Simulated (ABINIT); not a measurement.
Computed results, one entry a study.

BaTiO3 (P4mm): modes at Γ and the response to a field. It takes space group P4mm (No. 99, tetragonal). Conventional cell: a = 3.930 Å, b = 3.930 Å, c = 3.978 Å, α = 90.00°, β = 90.00°, γ = 90.00°. Nearest to Ba lie 12 O at 2.76 to 2.84 Å. Nearest to Ti lie 6 O at 1.86 to 2.12 Å. Nearest to O lie 2 Ti at 1.86 to 2.12 Å and 4 Ba at 2.78 Å. O has 2 Ti at 1.97 Å and 4 Ba at 2.76 to 2.84 Å nearest. Farther neighbours and most contacts between anions are not listed. The calculation used DFT LDA, scalar-relativistic, plane waves, PseudoDojo norm-conserving pseudopotentials in ABINIT 10.8.3, with cutoff 38 Ha, 6×6×6 k-mesh, nonlocal form spherical harmonics, fixed occupations, q point (0, 0, 0), field response on, tolvrs 1.00e-10 in one of its runs. The space group after relaxation is P4mm. The volume per atom is 12.3 Å³, the highest optical zone-centre mode (no LO-TO term) is 508.6 cm⁻¹ and the lowest optical zone-centre mode is -89.1 cm⁻¹. The highest mode moved by the LO-TO term is 711.1 cm⁻¹ and the mean high-frequency dielectric constant is 6.32. The largest Born charge in size (third of the trace) is 6.83 e and for “imaginary optical modes at the zone centre (no q mesh in this session)” the answer is yes. At the LDA level the optical modes of BaTiO3 (P4mm) at the zone centre (no LO-TO term) run from 89i to 509 cm⁻¹, so the structure is a saddle point, with 2 modes beyond 10i cm⁻¹ there. The base run prints -0.41 GPa, mostly the error of a finite basis; the relaxation, with a smoothed and higher cutoff, had brought the cell to rest. The database entry behind the starting cell differs from later determinations by our own check (c/a about 0.6 % short). These are harmonic frequencies at zero temperature: anharmonic shifts and linewidths and thermal expansion are left out. Spin-orbit coupling is left out, which can matter for the heavy elements here.

```xyz
5
Lattice="3.9295 0.0000 0.0000 0.0000 3.9295 0.0000 0.0000 0.0000 3.9784" Properties=species:S:1:pos:R:3 pbc="T T T"
Ba    0.0000    0.0000    0.0054
Ti    1.9648    1.9648    1.9446
O     1.9648    1.9648    0.0892
O     1.9648    0.0000    2.0498
O     0.0000    1.9648    2.0498
```

Wall times in the study that this comes from, which may hold more runs than are used here (ABINIT, LDA, BaTiO3, 5 atoms), on shared hosts:

| run | k-mesh | cutoff | hardware | wall time |
| --- | --- | --- | --- | --- |
| single point | 4×4×4 | 38 Ha | 16 MPI ranks of Arm Neoverse V1 | 20 s |
| relax cell and atoms | 6×6×6 | 47 Ha | 16 MPI ranks of Arm Neoverse V1 | 14 min |
| single point | 6×6×6 | 38 Ha | 16 MPI ranks of Arm Neoverse V1 | 37 s |
| non-self-consistent bands | 6×6×6 | 38 Ha | 16 MPI ranks of Arm Neoverse V1 | 20 s |
| zone-centre linear response | 6×6×6 | 38 Ha | 16 MPI ranks of Arm Neoverse V1 | 12 min |
| zone-centre analysis | 6×6×6 | 38 Ha | 1 thread of Arm Neoverse V1 | 0.54 s |

Each time is that of one step. Some steps read the files of earlier runs, which need not all be listed here.

[Host names and launcher messages were left out of these logs when they were recorded.]

[Logs are printed without paths, hosts, clocks, repeated set-up lines and the standing remarks that a program may print on its own settings, such as how far it seeks lower states.]

[Hosts, paths, dates, database ids (printed as entryN), source tags and the programs' standing remarks are cut or masked in the printed files.]
